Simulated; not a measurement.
# Charge state −1 of P_Si in SiO2 (P3_121)

Wanted: the geometry of P_Si at charge −1 in SiO2 (P3_121), and the states that it brings. We take a cell of 72 host atoms with 1 Si taken out and 1 P put in.

Calculated with an electronic-structure code; plane-wave PAW DFT, r2SCAN, HSE06 and PBE0 form with 0.4 exact exchange; relaxation and single points of a defect supercell at fixed charge in a uniform background.

Report form: the programs' logs are mostly left out.

### 1. The structure

The cell holds 72 atoms: 23 Si, 48 O and 1 P. Cell: a = 9.842 Å, b = 9.842 Å, c = 10.833 Å, α = 90.0°, β = 90.0°, γ = 120.0°. It derives from SiO2 (space group P3_121). Nearest the centre at fractional (0.266, 0.266, 0.500): P10 at 0.00 Å, O9 at 1.61 Å, O14 at 1.61 Å, O16 at 1.62 Å, O4 at 1.62 Å, Si30 at 3.06 Å, Si38 at 3.06 Å, Si12 at 3.06 Å. The cell carries charge −1.

As a file:

Known beforehand: the electronic dielectric constant, (2.49, 2.49, 2.52), and the static one, (4.64, 4.64, 4.86), computed on the host (DFPT, PBEsol, on the r2SCAN cell), and a cell off the functional's own equilibrium shifts the ionic part.

The cell's shortest repeat is 9.8 Å.

### 2. Geometry, r2SCAN

Random displacements of about 0.05 Å break the site symmetry at the start, so that the relaxation can reach a distorted minimum if there is one. Forces are taken at one point at (¼, ¼, ¼). The cell holds 1 electron more than the neutral one, with a uniform background that keeps it neutral on the whole.

File qm1.relax/input.yaml:

```yaml
crystal:
  lattice:
    - [4.92110207, 0.0, 0.0]
    - [-2.46055103, 4.2617994, 0.0]
    - [0.0, 0.0, 5.41653476]
  atoms:
    - { symbol: Si, position: [0.531029, 0.531029, 0.0] }
    - { symbol: Si, position: [0.0, 0.468971, 0.666667] }
    - { symbol: Si, position: [0.468971, 0.0, 0.333333] }
    - { symbol: O, position: [0.269038, 0.413213, 0.784584] }
    - { symbol: O, position: [0.586787, 0.855825, 0.117918] }
    - { symbol: O, position: [0.144175, 0.730962, 0.451251] }
    - { symbol: O, position: [0.413213, 0.269038, 0.215416] }
    - { symbol: O, position: [0.730962, 0.144175, 0.548749] }
    - { symbol: O, position: [0.855825, 0.586787, 0.882082] }
  supercell: [2, 2, 2]
  defects: [{ substitution: { at: 9, symbol: P } }]
total_charge: -1
basis:
  ecutwfc: 500
  xc_grid: 2
hamiltonian:
  xc: r2scan
  pseudopotentials: { kind: paw, paw: { folder: soft_1 } }
kpoints:
  mp_grid: { grid: [1, 1, 1], shift: [0.25, 0.25, 0.25] }
scf:
  occupations: { method: fixed }
  max_iter: 100
output:
  forces: true
  charged_corrections:
    epsilon: [2.49, 2.49, 2.52]
    static_epsilon: [4.64, 4.64, 4.86]
    defect_position: [0.265514, 0.265514, 0.5]
relax:
  f_tol: 0.02
  max_steps: 60
  random_displacement: { amplitude: 0.05, seed: 8796 }
checkpoint:
  write: "../qm1.relax.run"
  compress: false
  write_wavefunctions: true
  write_every: 100000
```

The run is started by

```
$ dft run input.yaml --threads 8 --pin off --max-ram 18841MiB --backend cpu --events-out ev --progress --plain --runs-dir out
```

The job ended after 5.2 min (8 threads of Arm Neoverse V1, shared host; peak memory 2.2 GiB).

Relaxation path (22 of 33):

| step | energy less that of the first step (eV) | largest force component (eV/Å) |
| --- | --- | --- |
| 1 | 0.0000 | 4.5638 |
| 3 | -3.9713 | 2.9954 |
| 4 | -4.8942 | 1.3277 |
| 6 | -5.5778 | 0.9055 |
| 7 | -5.7303 | 1.3062 |
| 9 | -6.2142 | 0.9452 |
| 10 | -6.3724 | 0.9392 |
| 12 | -6.6476 | 0.8111 |
| 13 | -6.7556 | 0.8327 |
| 15 | -6.8454 | 0.5638 |
| 16 | -6.9699 | 0.3648 |
| 18 | -7.0315 | 0.4360 |
| 19 | -7.0591 | 0.1885 |
| 21 | -7.0666 | 0.0375 |
| 22 | -7.0704 | 0.0470 |
| 24 | -7.0726 | 0.0735 |
| 25 | -7.0718 | 0.1817 |
| 27 | -7.0742 | 0.0595 |
| 28 | -7.0750 | 0.0664 |
| 30 | -7.0753 | 0.0297 |
| 31 | -7.0753 | 0.0277 |
| 33 | -7.0756 | 0.0059 |

Relaxation steps 25, 30, 32 were tried and not accepted.

The atoms that moved most (Å, from the sites as typed, ahead of the random displacement):

```csv
atom,dx,dy,dz,length
O14,0.616,-0.158,0.814,1.033
O4,0.123,-0.328,-0.351,0.496
O35,-0.284,0.142,0.303,0.438
O34,0.322,-0.197,-0.180,0.418
P10,-0.265,0.208,0.034,0.338
O16,-0.080,-0.086,-0.306,0.328
O31,0.068,0.271,0.020,0.281
O17,-0.054,0.156,-0.213,0.270
```

The largest force component ends at 0.0059 eV/Å, within the tolerance of 0.02 eV/Å. The energy fell by 7.08 eV, counted from the randomly displaced start.

Neighbours of P10 at the end:

```
atom  distance (Å)
 O16         1.653
  O9         1.653
 O14         1.783
  O4         1.965
Si30         2.770
 Si2         2.920
Si38         3.108
Si12         3.156
```

### 3. Relaxing the atoms, HSE06

A change of functional changes the forces, most of all where a carrier localises, so the structure is relaxed again under HSE06.

The sampling is now the zone centre alone.

File qm1.hrelax/input.yaml:

```yaml
crystal:
  checkpoint: "../qm1.relax.run"
  host: checkpoint
total_charge: -1
basis:
  ecutwfc: 420
  xc_grid: 2
hamiltonian:
  xc: hse06
  pseudopotentials: { kind: paw, paw: { folder: soft_1 } }
kpoints:
  mp_grid: { grid: [1, 1, 1] }
scf:
  occupations: { method: fixed }
  max_iter: 100
output:
  forces: true
  charged_corrections:
    epsilon: [2.49, 2.49, 2.52]
    static_epsilon: [4.64, 4.64, 4.86]
    defect_position: [0.265514, 0.265514, 0.5]
relax:
  f_tol: 0.03
  max_steps: 40
  escape_saddle: false
checkpoint:
  write: "../qm1.hrelax.run"
  compress: false
  write_wavefunctions: true
  write_every: 100000
```

The job ended after 7.1 min (8 threads; peak memory 2.3 GiB).

Relaxation path:

```csv
step,energy less that of the first step (eV),largest force component (eV/Å)
1,0.0000,0.2227
2,-0.0093,0.1034
3,-0.0199,0.1663
4,-0.0209,0.2355
5,-0.0224,0.1479
6,-0.0180,0.4692
7,-0.0318,0.0928
8,-0.0335,0.0356
9,-0.0341,0.0380
10,-0.0342,0.0187
```

Relaxation step 6 was tried and not accepted.

The atoms that moved most (Å):

```csv
atom,dx,dy,dz,length
O51,0.022,0.066,0.070,0.098
O33,-0.001,0.073,0.057,0.093
O17,0.033,0.051,-0.063,0.088
O71,0.046,0.054,-0.047,0.085
O32,-0.012,-0.059,0.046,0.076
O34,0.043,-0.042,-0.038,0.071
O16,0.013,-0.035,-0.052,0.064
O9,-0.047,0.011,-0.039,0.062
```

The largest force component ends at 0.0187 eV/Å, within the tolerance of 0.03 eV/Å. The energy fell by 0.03 eV.

Neighbours of P10 at the end:

```csv
atom,distance (Å)
O16,1.646
O9,1.647
O14,1.797
O4,1.879
Si30,2.747
Si2,2.880
Si38,3.102
Si12,3.147
```

### 4. Single point

This run also reports how far each state near the gap is spread.

File qm1.hyb/input.yaml:

```yaml
crystal:
  checkpoint: "../qm1.hrelax.run"
  host: checkpoint
total_charge: -1
basis:
  ecutwfc: 420
  xc_grid: 2
hamiltonian:
  xc: hse06
  pseudopotentials: { kind: paw, paw: { folder: soft_1 } }
kpoints:
  mp_grid: { grid: [1, 1, 1] }
scf:
  occupations: { method: fixed }
  max_iter: 100
output:
  forces: true
  charged_corrections:
    epsilon: [2.49, 2.49, 2.52]
    static_epsilon: [4.64, 4.64, 4.86]
    defect_position: [0.265514, 0.265514, 0.5]
  eigenvalues: true
  eigenstates: { localisation: true }
  populations: true
checkpoint:
  read: "../qm1.hrelax.run"
  write: "../qm1.hyb.run"
  compress: false
  write_wavefunctions: false
  write_every: 100000
```

Wall time 41 s (8 threads); peak memory 2.3 GiB; 5 min of CPU time.

States next to the filling edge at the first k-point, on the run's own zero (eigenstates.tsv). The participation number counts the atoms that a state is spread over, of 72; bands count from 0.

| spin | band | energy (eV) | occupation | participation | largest share on | share |
| --- | --- | --- | --- | --- | --- | --- |
| both | 187 | 1.087 | 2.00 | 32.9 | O9 | 0.06 |
| both | 188 | 1.174 | 2.00 | 25.9 | O51 | 0.09 |
| both | 189 | 1.213 | 2.00 | 18.5 | O9 | 0.13 |
| both | 190 | 1.732 | 2.00 | 4.4 | O14 | 0.43 |
| both | 191 | 2.051 | 2.00 | 3.4 | O4 | 0.50 |
| both | 192 | 5.097 | 2.00 | 3.8 | P10 | 0.42 |
| both | 193 | 9.061 | 0.00 | 65.1 | O41 | 0.02 |
| both | 194 | 10.410 | 0.00 | 7.1 | P10 | 0.35 |
| both | 195 | 10.924 | 0.00 | 52.3 | O27 | 0.03 |
| both | 196 | 11.066 | 0.00 | 44.1 | P10 | 0.09 |
| both | 197 | 11.220 | 0.00 | 50.3 | O25 | 0.04 |

Under HSE06 at the zone centre alone, the highest filled state is spread over 4 of 72 atoms, and the lowest empty one, 3.96 eV above it, is spread over 65 of 72 atoms.

Valence electrons by atom (Löwdin), nearest atoms first, with the excess over far atoms of the same element, which can also hold differences between inequivalent host sites (the log counts sites from 0):

```
atom  distance from the centre (Å)  electrons  excess
 P10                          0.34      3.696       -
  O9                          1.42      6.746  -0.046
 O16                          1.48      6.746  -0.046
 O14                          1.87      6.788  -0.004
  O4                          1.90      6.810   0.018
Si38                          2.84      2.228   0.019
Si12                          2.92      2.234   0.024
Si30                          2.98      2.272   0.062
```

### 5. Single point

The energy is taken again at one point at (¼, ¼, ¼), on the same structure.

The sampling is now one point at (¼, ¼, ¼).

qm1.hybq/input.yaml, as its differences from qm1.hyb/input.yaml of step 4:

```diff
@@ -11,3 +11,3 @@
 kpoints:
-  mp_grid: { grid: [1, 1, 1] }
+  mp_grid: { grid: [1, 1, 1], shift: [0.25, 0.25, 0.25] }
 scf:
@@ -22,7 +22,5 @@
   eigenvalues: true
-  eigenstates: { localisation: true }
-  populations: true
 checkpoint:
   read: "../qm1.hrelax.run"
-  write: "../qm1.hyb.run"
+  write: "../qm1.hybq.run"
   compress: false
```

Wall time 2.7 min (8 threads); peak memory 2.8 GiB; 21 min of CPU time.

Under HSE06 at one point at (¼, ¼, ¼) the largest force component on this structure is 0.05 eV/Å. Filled and empty levels lie 4.62 eV apart.

### 6. Single point on the relaxed structure, PBE0 form with 0.4 exact exchange

PBE0 form with 0.4 exact exchange on the same structure is run to see how far the result rests on the functional; the sampling changes too, to the zone centre alone, so differences hold both changes.

The sampling is now the zone centre alone.

qm1.hyb2/input.yaml, as its differences from qm1.hybq/input.yaml of step 5:

```diff
@@ -8,6 +8,6 @@
 hamiltonian:
-  xc: hse06
+  xc: { preset: pbe0, exx: 0.4 }
   pseudopotentials: { kind: paw, paw: { folder: soft_1 } }
 kpoints:
-  mp_grid: { grid: [1, 1, 1], shift: [0.25, 0.25, 0.25] }
+  mp_grid: { grid: [1, 1, 1] }
 scf:
@@ -24,3 +24,3 @@
   read: "../qm1.hrelax.run"
-  write: "../qm1.hybq.run"
+  write: "../qm1.hyb2.run"
   compress: false
```

The job ended after 66 s (8 threads; peak memory 2.3 GiB; 8.1 min of CPU time).

Under PBE0 form with 0.4 exact exchange at the zone centre alone the largest force component on this structure is 0.36 eV/Å, so it isn't at rest in these settings. Filled and empty levels lie 5.97 eV apart, against 3.96 eV under HSE06 at the same k-points.

### 7. What came out

```
charge                                                                 : −1
total moment                                                           : none, the run has no spin polarisation
energy gained in the first finished relaxation of this state as set up : 7.08 eV, from the randomly displaced start
largest displacement from the ideal sites (HSE06)                      : 1.07 Å, counted against the far atoms
neighbours of P10 (HSE06)                                              : O 1.65, O 1.65, O 1.80, O 1.88, Si 2.75, Si 2.88 Å
move of P10 off its site                                               : 0.34 Å
highest filled state at the first k-point                              : spread over 4 of 72 atoms
lowest empty state at the first k-point                                : 3.96 eV above it, spread over 65 of 72 atoms
```

What this shows: At charge −1 the cell relaxes by 7.08 eV from its start (a figure that depends in part on that start) in its first finished relaxation; after the last one (HSE06) atoms stand up to 1.07 Å from the ideal sites; at the first k-point the highest filled state is spread over 4 of 72 atoms and the lowest empty one lies 3.96 eV above it. The energy fell by 7.076 eV from the randomly displaced start; against the sites as typed, O14 ends farthest off, by 1.03 Å. Atoms in the farther half of the cell moved by 0.11 Å (median): the host may distort by itself, the coarse k-points may move its atoms, or the cell is too small for the defect's strain, so these moves and energies may not be those of an isolated defect. Under HSE06, first to last step the energy falls by 0.034 eV; the largest move, 0.10 Å, is that of O51. Keep in mind: sampling at the zone centre alone can move energies of charged and open-shell states by tenths of an eV or more in cells of this size; the structures are those of HSE06; force components of up to 0.36 eV/Å remain in a run at the final settings.

[Logs are printed without paths, hosts, clocks, repeated set-up lines and the standing remarks that a program may print on its own settings, such as how far it seeks lower states.]

[Hosts, paths, dates, database ids (printed as entryN), source tags and the programs' standing remarks are cut or masked in the printed files.]

[A defect's name tells the site on which it was built; relaxed atoms can leave that site.]

[For some hosts the program warned that the k-mesh of the response run may be too coarse for force constants and the static dielectric constant; such warnings are not shown here.]
